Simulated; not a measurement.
## MnAl2O4 (Fd-3m), small polaron or free electron

Aim: find out whether an added electron stays on one Mn atom in MnAl2O4 (Fd-3m) by distorting the lattice there, how its energy compares with the band edge, and how the answer depends on the level of theory. The model is a cell of 56 host atoms.

Method: plane-wave PAW DFT, PBEsol+U; relaxation of all atoms of a supercell at fixed charge in a uniform background; PAW set soft_1.

### 1. The starting structure

The cell holds 56 atoms: 8 Mn, 16 Al and 32 O. Cell: a = 8.222 Å, b = 8.222 Å, c = 8.222 Å, α = 90.0°, β = 90.0°, γ = 90.0°. It derives from MnAl2O4 (space group Fd-3m). Nearest the centre at fractional (0.750, 0.250, 0.750): Mn3 at 0.00 Å, O27 at 2.13 Å, O39 at 2.13 Å, O35 at 2.13 Å, O47 at 2.13 Å, Al13 at 3.41 Å, Al12 at 3.41 Å, Al16 at 3.41 Å. The cell carries charge −1.

The host's dielectric constants go in as inputs: 3.54 for the electrons alone, 9.08 with the ions, from a response run on this crystal (DFPT, PBEsol+U) at that run's own cell.

The cell's shortest repeat is 8.2 Å.

The centre named in tables marks the trial (one Mn atom), and distances without another origin count from it. The distances above are those of the displaced start. The host is magnetic; its moments were started antiferromagnetic in the unit cell, high spin, and no other order was tried. Moments below are changes from the cell without the carrier.

### 2. Relaxation with the electron, PBEsol+U (5 eV)

A Hubbard term on the orbitals that would hold the carrier penalises fractional filling; its size is not known beforehand, so several values are tried from the same distorted start. U acts on Mn d 5.0 eV, through orthogonalised atomic orbitals. A carrier doesn't trap itself from the perfect lattice, where equivalent sites compete, so the atoms around the trial site start displaced and the site's starting moment is changed by the carrier's spin. The total moment is locked to the host's, changed by one carrier.

Contents of qm1_M-1_trap.U5relax/input.yaml:

```yaml
crystal:
  lattice:
    - [8.2222677, 0.0, 0.0]
    - [0.0, 8.2222677, 0.0]
    - [0.0, 0.0, 8.2222677]
  atoms:
    - { symbol: Mn, position: [0.25, 0.25, 0.25], spin: 5.0 }
    - { symbol: Mn, position: [0.25, 0.75, 0.75], spin: 5.0 }
    - { symbol: Mn, position: [0.75, 0.25, 0.75], spin: 4.0 }
    - { symbol: Mn, position: [0.75, 0.75, 0.25], spin: 5.0 }
    - { symbol: Mn, position: [0.0, 0.0, 0.0], spin: -5.0 }
    - { symbol: Mn, position: [0.0, 0.5, 0.5], spin: -5.0 }
    - { symbol: Mn, position: [0.5, 0.0, 0.5], spin: -5.0 }
    - { symbol: Mn, position: [0.5, 0.5, 0.0], spin: -5.0 }
    - { symbol: Al, position: [0.375, 0.375, 0.625] }
    - { symbol: Al, position: [0.375, 0.875, 0.125] }
    - { symbol: Al, position: [0.875, 0.375, 0.125] }
    - { symbol: Al, position: [0.875, 0.875, 0.625] }
    - { symbol: Al, position: [0.125, 0.375, 0.875] }
    - { symbol: Al, position: [0.125, 0.875, 0.375] }
    - { symbol: Al, position: [0.625, 0.375, 0.375] }
    - { symbol: Al, position: [0.625, 0.875, 0.875] }
    - { symbol: Al, position: [0.125, 0.125, 0.625] }
    - { symbol: Al, position: [0.125, 0.625, 0.125] }
    - { symbol: Al, position: [0.625, 0.125, 0.125] }
    - { symbol: Al, position: [0.625, 0.625, 0.625] }
    - { symbol: Al, position: [0.375, 0.125, 0.875] }
    - { symbol: Al, position: [0.375, 0.625, 0.375] }
    - { symbol: Al, position: [0.875, 0.125, 0.375] }
    - { symbol: Al, position: [0.875, 0.625, 0.875] }
    - { symbol: O, position: [0.391456, 0.391456, 0.391456] }
    - { symbol: O, position: [0.391456, 0.891456, 0.891456] }
    - { symbol: O, position: [0.899848, 0.399848, 0.899848] }
    - { symbol: O, position: [0.891456, 0.891456, 0.391456] }
    - { symbol: O, position: [0.141456, 0.358544, 0.641456] }
    - { symbol: O, position: [0.141456, 0.858544, 0.141456] }
    - { symbol: O, position: [0.641456, 0.358544, 0.141456] }
    - { symbol: O, position: [0.641456, 0.858544, 0.641456] }
    - { symbol: O, position: [0.391456, 0.108544, 0.108544] }
    - { symbol: O, position: [0.391456, 0.608544, 0.608544] }
    - { symbol: O, position: [0.899848, 0.100152, 0.600152] }
    - { symbol: O, position: [0.891456, 0.608544, 0.108544] }
    - { symbol: O, position: [0.108544, 0.108544, 0.391456] }
    - { symbol: O, position: [0.108544, 0.608544, 0.891456] }
    - { symbol: O, position: [0.600152, 0.100152, 0.899848] }
    - { symbol: O, position: [0.608544, 0.608544, 0.391456] }
    - { symbol: O, position: [0.358544, 0.358544, 0.858544] }
    - { symbol: O, position: [0.358544, 0.858544, 0.358544] }
    - { symbol: O, position: [0.858544, 0.358544, 0.358544] }
    - { symbol: O, position: [0.858544, 0.858544, 0.858544] }
    - { symbol: O, position: [0.108544, 0.391456, 0.108544] }
    - { symbol: O, position: [0.108544, 0.891456, 0.608544] }
    - { symbol: O, position: [0.600152, 0.399848, 0.600152] }
    - { symbol: O, position: [0.608544, 0.891456, 0.108544] }
    - { symbol: O, position: [0.141456, 0.141456, 0.858544] }
    - { symbol: O, position: [0.141456, 0.641456, 0.358544] }
    - { symbol: O, position: [0.641456, 0.141456, 0.358544] }
    - { symbol: O, position: [0.641456, 0.641456, 0.858544] }
    - { symbol: O, position: [0.358544, 0.141456, 0.641456] }
    - { symbol: O, position: [0.358544, 0.641456, 0.141456] }
    - { symbol: O, position: [0.858544, 0.141456, 0.141456] }
    - { symbol: O, position: [0.858544, 0.641456, 0.641456] }
  host:
    repeats: [1, 1, 1]
    atoms:
      - { symbol: Mn, position: [0.25, 0.25, 0.25], spin: 5.0 }
      - { symbol: Mn, position: [0.25, 0.75, 0.75], spin: 5.0 }
      # ... 54 more atoms of the perfect host
total_charge: -1
basis:
  ecutwfc: 420
  xc_grid: 2
hamiltonian:
  xc: pbesol
  hubbard:
    sites: [{ species: Mn, l: d, u_eff: 5.0 }]
    projectors: ortho-atomic
  pseudopotentials: { kind: paw, paw: { folder: soft_1 }, xc_functional: pbe }
kpoints:
  mp_grid: { grid: [1, 1, 1] }
magnetization:
  spin_polarized: true
  initial_magnetization: -1
  spin_locking: { lock_magnetization: hard }
scf:
  occupations: { method: fixed }
  max_iter: 60
output:
  forces: true
  charged_corrections:
    epsilon: 3.54
    static_epsilon: 9.08
    defect_position: [0.75, 0.25, 0.75]
relax:
  f_tol: 0.025
  max_steps: 60
  random_displacement: { amplitude: 0.02, seed: 8886 }
checkpoint:
  write: "../qm1_M-1_trap.U5relax.run"
  compress: false
  write_wavefunctions: true
  write_every: 100000
```

The run is started by

```console
$ dft run input.yaml --threads 4 --pin off --max-ram 9420MiB --backend cpu --events-out ev --progress --plain --runs-dir out
```

Numbers of over 12 decimals in the logs are rounded to 6 here.

Output:

```text
[... repeated set-up lines and file paths are left out, and long positions are rounded to six places ...]
Engine: dft, x86_64-unknown-linux-gnu
Pseudopotentials: kind: paw
Pseudopotential: Mn, paw, valence charge 15, recommended cutoff 420 eV (normal), soft_1/Mn.paw
Pseudopotential: Al, paw, valence charge 3, recommended cutoff 420 eV (normal), soft_1/Al.paw
Pseudopotential: O, paw, valence charge 6, recommended cutoff 420 eV (normal), soft_1/O.paw
Functional definition: PBEsol
  exchange = pbesol_x
  correlation = pbesol_c
Crystal: 56 atoms, lattice volume = 555.872 Å³
Basis set: ecut = 420 eV, 10827 PW (Γ), exchange–correlation on 120×120×120 points (8 copies of the dense FFT grid, shifted against one another)
Bands: 237, of which v1, the nominal top of the filled ones, is band 181 counted from 1 (180 counted from 0)
Symmetry: 1 space group operations
k-points: 1
Non-local potential: Mn, projectors of the file, l = 0: 3, l = 1: 2, l = 2: 3, l = 3: 1
Non-local potential: Al, projectors of the file, l = 0: 2, l = 1: 2, l = 2: 1
Non-local potential: O, projectors of the file, l = 0: 2, l = 1: 2, l = 2: 1
PAW form: soft (Blöchl's): semilocal exchange-correlation on the pseudo side does not see the compensation charge
PAW frozen core: Mn, regenerated for the run's functional, and the local potential with it (the file was generated under x = pbe(κ = 0.804, μ = 0.219515), c = pbe(β = 0.066725))
PAW frozen core: Al, regenerated for the run's functional, and the local potential with it (the file was generated under x = pbe(κ = 0.804, μ = 0.219515), c = pbe(β = 0.066725))
PAW frozen core: O, regenerated for the run's functional, and the local potential with it (the file was generated under x = pbe(κ = 0.804, μ = 0.219515), c = pbe(β = 0.066725))
PAW one-centre angular grid: Mn, 590 points (default); XC on 64 Gauss nodes
PAW one-centre angular grid: Al, 110 points (default); XC on 64 Gauss nodes
PAW one-centre angular grid: O, 110 points (default); XC on 64 Gauss nodes
Initial density: superposition of atomic densities (chi_scale 0.1, normalization cell, long waves kept (reshape's long-wave potential 0.22 eV rms))
Starting moments: Σ|m| = 39 μB on 8 of 56 sites
Initial wavefunctions: pseudopotential atomic-orbital guess
Functional: x = pbesol(κ = 0.804, μ = 0.123457), c = pbesol(β = 0.046)
SCF iter   1: F=—  HF=-57370.918112 eV  |F-HF|=—  |Δ(HF+E_count)|=         —  Δρ=9.84e-2 (↑8.83e-2 ↓9.84e-2)  dr2=2.03e2  dr2_m=3.31e0  M=-1.000 μB ∫|m|=38.448 μB  β_m=0.30  ethr=3.10e-3  ⟨swp⟩=4.0  Hψ=1339  notcnv=0  defer=98
preconditioner: auto → Resta (q_TF=auto, 2.539 Å⁻¹)  ε∞=5.2  [insulator: Δε(μ)=0.007 eV  Ē_g=13.315 eV  n_scr=170 (ndim 8)  ℏωp=27.1 eV  f_vac=0.000  ε∞_Penn≈5.2]
spin=Collinear: Resta preconditioning applied to the charge; magnetization (m = ρ↑ − ρ↓) channel mixes plain (no charge-response kernel on spin).
SCF iter   2: F=—  HF=-57339.047555 eV  |F-HF|=—  |Δ(HF+E_count)|=    3.19e1  Δρ=3.86e-2 (↑3.44e-2 ↓3.86e-2)  dr2=2.94e1  dr2_m=1.45e0  M=-1.000 μB ∫|m|=39.873 μB  β_m=0.34  ethr=3.10e-3  ⟨swp⟩=3.0  Hψ=927  notcnv=0  defer=101
SCF iter   3: F=—  HF=-57334.382655 eV  |F-HF|=—  |Δ(HF+E_count)|=    4.66e0  Δρ=2.20e-2 (↑2.20e-2 ↓2.13e-2)  dr2=8.75e0  dr2_m=8.66e-1  M=-1.000 μB ∫|m|=39.871 μB  β_m=0.49  ethr=3.10e-3  ⟨swp⟩=3.0  Hψ=838  notcnv=0  defer=102
SCF iter   4: F=—  HF=-57333.083826 eV  |F-HF|=—  |Δ(HF+E_count)|=    1.30e0  Δρ=7.75e-3 (↑7.41e-3 ↓7.75e-3)  dr2=6.99e-1  dr2_m=8.41e-2  M=-1.000 μB ∫|m|=39.895 μB  β_m=0.57  ethr=2.42e-3  ⟨swp⟩=3.5  Hψ=715  notcnv=0  defer=105
SCF iter   5: F=—  HF=-57333.187948 eV  |F-HF|=—  |Δ(HF+E_count)|=   1.04e-1  Δρ=3.31e-3 (↑3.15e-3 ↓3.31e-3)  dr2=1.09e-1  dr2_m=1.39e-2  M=-1.000 μB ∫|m|=39.921 μB  β_m=0.75  ethr=1.94e-4  ⟨swp⟩=4.0  Hψ=619  notcnv=0  defer=109
SCF iter   6: F=—  HF=-57333.223184 eV  |F-HF|=—  |Δ(HF+E_count)|=   3.52e-2  Δρ=1.50e-3 (↑1.34e-3 ↓1.50e-3)  dr2=2.54e-2  dr2_m=8.34e-4  M=-1.000 μB ∫|m|=39.941 μB  β_m=0.69  ethr=3.02e-5  ⟨swp⟩=4.0  Hψ=704  notcnv=0  defer=109
SCF iter   7: F=—  HF=-57333.218017 eV  |F-HF|=—  |Δ(HF+E_count)|=   5.17e-3  Δρ=5.47e-4 (↑3.62e-4 ↓5.47e-4)  dr2=1.85e-3  dr2_m=7.52e-4  M=-1.000 μB ∫|m|=39.946 μB  β_m=0.85  ethr=7.04e-6  ⟨swp⟩=3.0  Hψ=737  notcnv=0  defer=109
SCF iter   8: F=—  HF=-57333.219656 eV  |F-HF|=—  |Δ(HF+E_count)|=   1.64e-3  Δρ=2.04e-4 (↑1.54e-4 ↓2.04e-4)  dr2=5.47e-4  dr2_m=2.12e-5  M=-1.000 μB ∫|m|=39.946 μB  β_m=0.77  ethr=5.12e-7  ⟨swp⟩=2.0  Hψ=766  notcnv=0  defer=109
SCF iter   9: F=—  HF=-57333.219526 eV  |F-HF|=—  |Δ(HF+E_count)|=   1.30e-4  Δρ=6.83e-5 (↑4.01e-5 ↓6.83e-5)  dr2=7.47e-5  dr2_m=4.39e-6  M=-1.000 μB ∫|m|=39.946 μB  β_m=0.73  ethr=1.51e-7  ⟨swp⟩=2.5  Hψ=702  notcnv=0  defer=109
SCF iter  10: F=-57333.219505 eV  HF=-57333.219509 eV  |F-HF|=4.32e-6  |Δ(HF+E_count)|=   1.70e-5  Δρ=3.35e-5 (↑3.35e-5 ↓1.66e-5)  dr2=6.27e-6  dr2_m=1.15e-6  M=-1.000 μB ∫|m|=39.946 μB  ethr=4.33e-9  ⟨swp⟩=4.0  Hψ=1331  notcnv=0
SCF 1 converged in 10 iterations: F = -57333.219505 eV  dr2 = 6.27e-6
  greatest PAW one-centre occupation: 1.001 electrons in one spin orbital (limit 2), on the Mn atom at site 3 (counted from 0), in its partial waves of l = 1
relax step   1: F+E_penalty+E_count = -57333.21950487 eV  Δ(F+E_penalty+E_count) = +0.000e0 eV  max|allowed force component| = 1.842e0 eV/Å  Δτ_max = 0.0000 Å  (10 SCF iters, dr2 threshold 1.56e-5 eV, accepted)
[... the SCF cycles and remarks between the steps are left out from here to the last step ...]
relax step   2: F+E_penalty+E_count = -57333.86453476 eV  Δ(F+E_penalty+E_count) = -6.450e-1 eV  max|allowed force component| = 8.691e-1 eV/Å  Δτ_max = 0.0805 Å  (5 SCF iters, dr2 threshold 1.00e-4 eV, accepted)
relax step   3: F+E_penalty+E_count = -57334.08702840 eV  Δ(F+E_penalty+E_count) = -2.225e-1 eV  max|allowed force component| = 2.040e-2 eV/Å  Δτ_max = 0.0525 Å  (5 SCF iters, dr2 threshold 4.72e-5 eV, accepted)
relax step   4: F+E_penalty+E_count = -57334.08703723 eV  Δ(F+E_penalty+E_count) = -8.828e-6 eV  max|allowed force component| = 2.049e-2 eV/Å  Δτ_max = 0.0000 Å  (4 SCF iters, accepted)
relax step   5: F+E_penalty+E_count = -57334.06784302 eV  Δ(F+E_penalty+E_count) = +1.919e-2 eV  max|allowed force component| = 1.681e-1 eV/Å  Δτ_max = 0.0105 Å  (6 SCF iters, rejected (line search))
Initial density: read from a saved state, or passed on in memory by an earlier SCF of this step, an earlier step, the calling program or the single point that the run made first
iter 1 solved again at ethr=4.42e-8 eV; its pass at ethr=3.10e-3 eV (dr2=1.59e-4 eV) is discarded
SCF iter   1: F=—  HF=-57334.085839 eV  |F-HF|=—  |Δ(HF+E_count)|=         —  Δρ=1.92e-6 (↑1.92e-6 ↓1.55e-6)  dr2=6.29e-8  dr2_m=2.18e-9  M=-1.000 μB ∫|m|=39.948 μB  β_m=0.30  ethr=4.42e-8  ⟨swp⟩=4.5  Hψ=2616  notcnv=0  defer=106
SCF iter   2: F=—  HF=-57334.087037 eV  |F-HF|=—  |Δ(HF+E_count)|=   1.20e-3  Δρ=8.35e-7 (↑8.35e-7 ↓7.57e-7)  dr2=2.30e-8  dr2_m=4.99e-10  M=-1.000 μB ∫|m|=39.948 μB  β_m=0.43  ethr=1.74e-11  ⟨swp⟩=4.0  Hψ=1341  notcnv=0
SCF iter   3: F=-57334.087037 eV  HF=-57334.087037 eV  |F-HF|=3.25e-9  |Δ(HF+E_count)|=   3.14e-9  Δρ=4.21e-7 (↑4.04e-7 ↓4.21e-7)  dr2=7.69e-9  dr2_m=8.25e-11  M=-1.000 μB ∫|m|=39.948 μB  ethr=6.38e-12  ⟨swp⟩=1.0  Hψ=1199  notcnv=0
SCF 6 converged in 3 iterations: F = -57334.087037 eV  dr2 = 7.69e-9
relax step   6: F+E_penalty+E_count = -57334.08703726 eV  Δ(F+E_penalty+E_count) = -3.568e-8 eV  max|allowed force component| = 2.048e-2 eV/Å  Δτ_max = 0.0000 Å  (3 SCF iters, accepted)
NSCF: frozen V_eff on 1 k-points
the band table was solved once a step of the walk had ended and its energy, with any forces and stress, was formed, with the checks that follow a solve (1719 applications of the Hamiltonian). They found nothing against the state; [...]
SCF converged after 3 iterations
Magnetization: -1.0000 μB (180.0000 up, 181.0000 down)
Absolute magnetization: 39.9603 μB (∫|ρ↑−ρ↓|, with the PAW one-centre terms)
Spin contamination: 19.9989 ħ² per cell (⟨S²⟩ above its minimum at these occupations)
Per-site moments (μB) at R_I (Å): [(4.010315, 0.832393), (4.010003, 0.832285), (4.009825, 0.832194), [... 53 left out ...]
Free energy (F): -57334.087037 eV
Harris-Foulkes:  -57334.087037 eV  (|F-HF|=3.25e-9)
Internal energy: -57334.087037 eV  (E = F + TS)
E sigma→0 (E₀):  -57334.087037 eV
Fermi energy:    11.714998 (↑ 8.303136, ↓ 11.714998) eV
--- Per-component energies (eV) ---
  E_band       = -2321.156631
  E_kinetic    = 8401.939455
  E_local      = -31871.853430  (includes V_loc(G=0)·N_el)
  E_nonlocal   = 5593.374945
  E_hartree    = 12236.429180
  E_xc         = -3758.799949
  E_vxc        = -4527.704608  (∫ρ·V_xc dr)
  E_hubbard    = 5.817268  (on-site DFT+U / exact-exchange correction)
  E_vhub       = -93.049055  (the Hubbard potential's part of the band-sum identity)
  E_paw        = -22763.322592  (= ΣΔE_a)
  E_vpaw       = -4296.747278  (= ΣTr[D̂ρ^β])
  E_aug_tail   = 0.026228  (compensation charges beyond the density's cutoff)
  E_ewald      = -25180.490786
  E_core_change = 2.792643  (= ΣΔE_core)
  E_smearing   = -0.000000  (= −TS)
  E_closure    = 0.000000  (closes the sum)
  E_deformation_potential = -17.705124  (in the stress; not in F)
  Σ components = -57334.087037   (vs F -57334.087037, Δ=0.00e0)
--- Forces (eV/Å), atoms counted from 1 ---
  atom   1  Mn     0.00035958    -0.00152773    -0.00142830
  atom   2  Mn     0.00559278    -0.00083854     0.00055572
  atom   3  Mn     0.00259474    -0.00801701     0.00372567
  [... 7 atoms left out ...]
  atom  11  Al    -0.01477809    -0.01404637     0.00184894
  [... 3 atoms left out ...]
  atom  15  Al     0.00941472    -0.01342539    -0.01258050
  [... 3 atoms left out ...]
  atom  19  Al     0.01067507     0.00835615     0.00522661
  atom  20  Al     0.01284664     0.00407951     0.01072584
  [... 2 atoms left out ...]
  atom  23  Al    -0.01204703     0.01519792    -0.01699983
  [... 3 atoms left out ...]
  atom  27  O     -0.00726054    -0.00791009    -0.00432159
  [... 7 atoms left out ...]
  atom  35  O     -0.01105837     0.00698907     0.01505253
  [... 3 atoms left out ...]
  atom  39  O      0.01791984     0.01468485    -0.00584867
  [... 7 atoms left out ...]
  atom  47  O      0.01227792    -0.01002726     0.01263256
  [... 9 atoms left out ...]
  max |Σ_I F_I| component: 4.54e-5 eV/Å
--- Charged-cell corrections in eV (Makov–Payne, q = -1.000 e, ε = 9.080) ---
  F (periodic)     = -57334.087037  (uncorrected; the corrections below are reported, never added to it)
  E_corr1          = +0.273621  (monopole, q²α_M/2εL)
  F Makov-Payne    = -57333.813416  (F + E_corr1; no measured alignment; for a localised charge, not one spread in a band: unchecked)
  no potential alignment in this run, which stands beside a crystal: run the host's input off dft write-host-input, and read the two finished runs by dft place-levels (neither reads a slab, a wire or a sheet, whose cell leaves a vacuum)
--- Band table (eV) ---
  k-point 0 ↑: bands = ["-71.0999", "-71.0998", "-71.0992", "-71.0987", [... 229 left out ...] "18.9096", "18.9112", "18.9814", "18.9815"]
  k-point 0 ↓: bands = ["-71.0842", "-71.0839", "-71.0838", "-71.0829", [... 229 left out ...] "18.8660", "18.8676", "18.9217", "18.9222"]
Occupation matrices written to <dir>
--- The result so far, ahead of a search for a lower minimum behind the relaxation; the run's own can be another ---
--- Relaxed structure (6 steps of the walk, 5 accepted, 0 SCFs on fresh bases) ---
  F+E_penalty+E_count = -57334.08703726 eV   max|allowed force component| = 2.048e-2 eV/Å
  atoms:
    - { symbol: Mn, position: [0.250191, 0.249552, 0.250439] }
    - { symbol: Mn, position: [0.250122, 0.749522, 0.750396] }
    - { symbol: Mn, position: [0.750118, 0.249632, 0.750305] }
    [... 7 atoms left out ...]
    - { symbol: Al, position: [0.875273, 0.374483, 0.125458] }
    [... 3 atoms left out ...]
    - { symbol: Al, position: [0.625286, 0.374561, 0.375414] }
    [... 3 atoms left out ...]
    - { symbol: Al, position: [0.625169, 0.124557, 0.125422] }
    - { symbol: Al, position: [0.625185, 0.624640, 0.625403] }
    [... 2 atoms left out ...]
    - { symbol: Al, position: [0.875215, 0.124444, 0.375418] }
    [... 3 atoms left out ...]
    - { symbol: O, position: [0.891893, 0.391170, 0.892066] }
    [... 7 atoms left out ...]
    - { symbol: O, position: [0.891889, 0.107855, 0.608636] }
    [... 3 atoms left out ...]
    - { symbol: O, position: [0.608403, 0.107851, 0.892026] }
    [... 7 atoms left out ...]
    - { symbol: O, position: [0.608461, 0.391269, 0.608619] }
    [... 65 atoms left out ...]
```

It took 19 s on 4 threads of Intel Xeon 6975P-C (Granite Rapids), shared host; peak memory 1.2 GiB; 70 s of CPU time.

Step by step:

```tsv
step	energy less that of the first step (eV)	largest force component (eV/Å)
1	0.0000	1.8421
2	-0.6450	0.8691
3	-0.8675	0.0204
4	-0.8675	0.0205
5	-0.8483	0.1681
6	-0.8675	0.0205
```

Relaxation step 5 was tried and not accepted.

The atoms that moved most (Å, from the sites as typed, ahead of the random displacement, the mean shift of all atoms taken out):

```tsv
atom	dx	dy	dz	length
O27	-0.067	-0.067	-0.067	0.116
O35	-0.067	0.067	0.067	0.116
O39	0.066	0.067	-0.067	0.116
O47	0.067	-0.067	0.066	0.115
```

The moves above count from the input, in which the atoms at the trial site were already displaced.

The atoms nearest to the centre after the run:

```tsv
atom	distance (Å)
Mn3	0.004
O47	2.014
O27	2.018
O35	2.019
O39	2.021
Al15	3.404
Al20	3.405
Al9	3.406
Al24	3.406
Al23	3.408
Al21	3.410
Al13	3.410
Al17	3.411
Al11	3.412
Al12	3.412
Al16	3.412
```

The sizes of all changes add to about 0.3 μB, shared by more than 30 atoms in effect: the carrier has spread out.

### 3. The states that it is compared with

Its energy has a meaning only beside the cell without the carrier and the carrier left in the undistorted cell, under the same functional.

Times on 4 threads of Intel Xeon 6975P-C (Granite Rapids), shared host:

```tsv
charge	start	kind	largest change of a moment (μB)	time
0	ideal sites	relaxation	-	9.5 s
−1	ideal sites	single point	0.01	7.6 s
```

(Continued in part 2 of 2.)

[Logs are printed without paths, hosts, clocks, repeated set-up lines and the standing remarks that a program may print on its own settings, such as how far it seeks lower states.]

[Hosts, paths, dates, database ids (printed as entryN), source tags and the programs' standing remarks are cut or masked in the printed files.]

[For some hosts the program warned that the k-mesh of the response run may be too coarse for force constants and the static dielectric constant; such warnings are not shown here.]
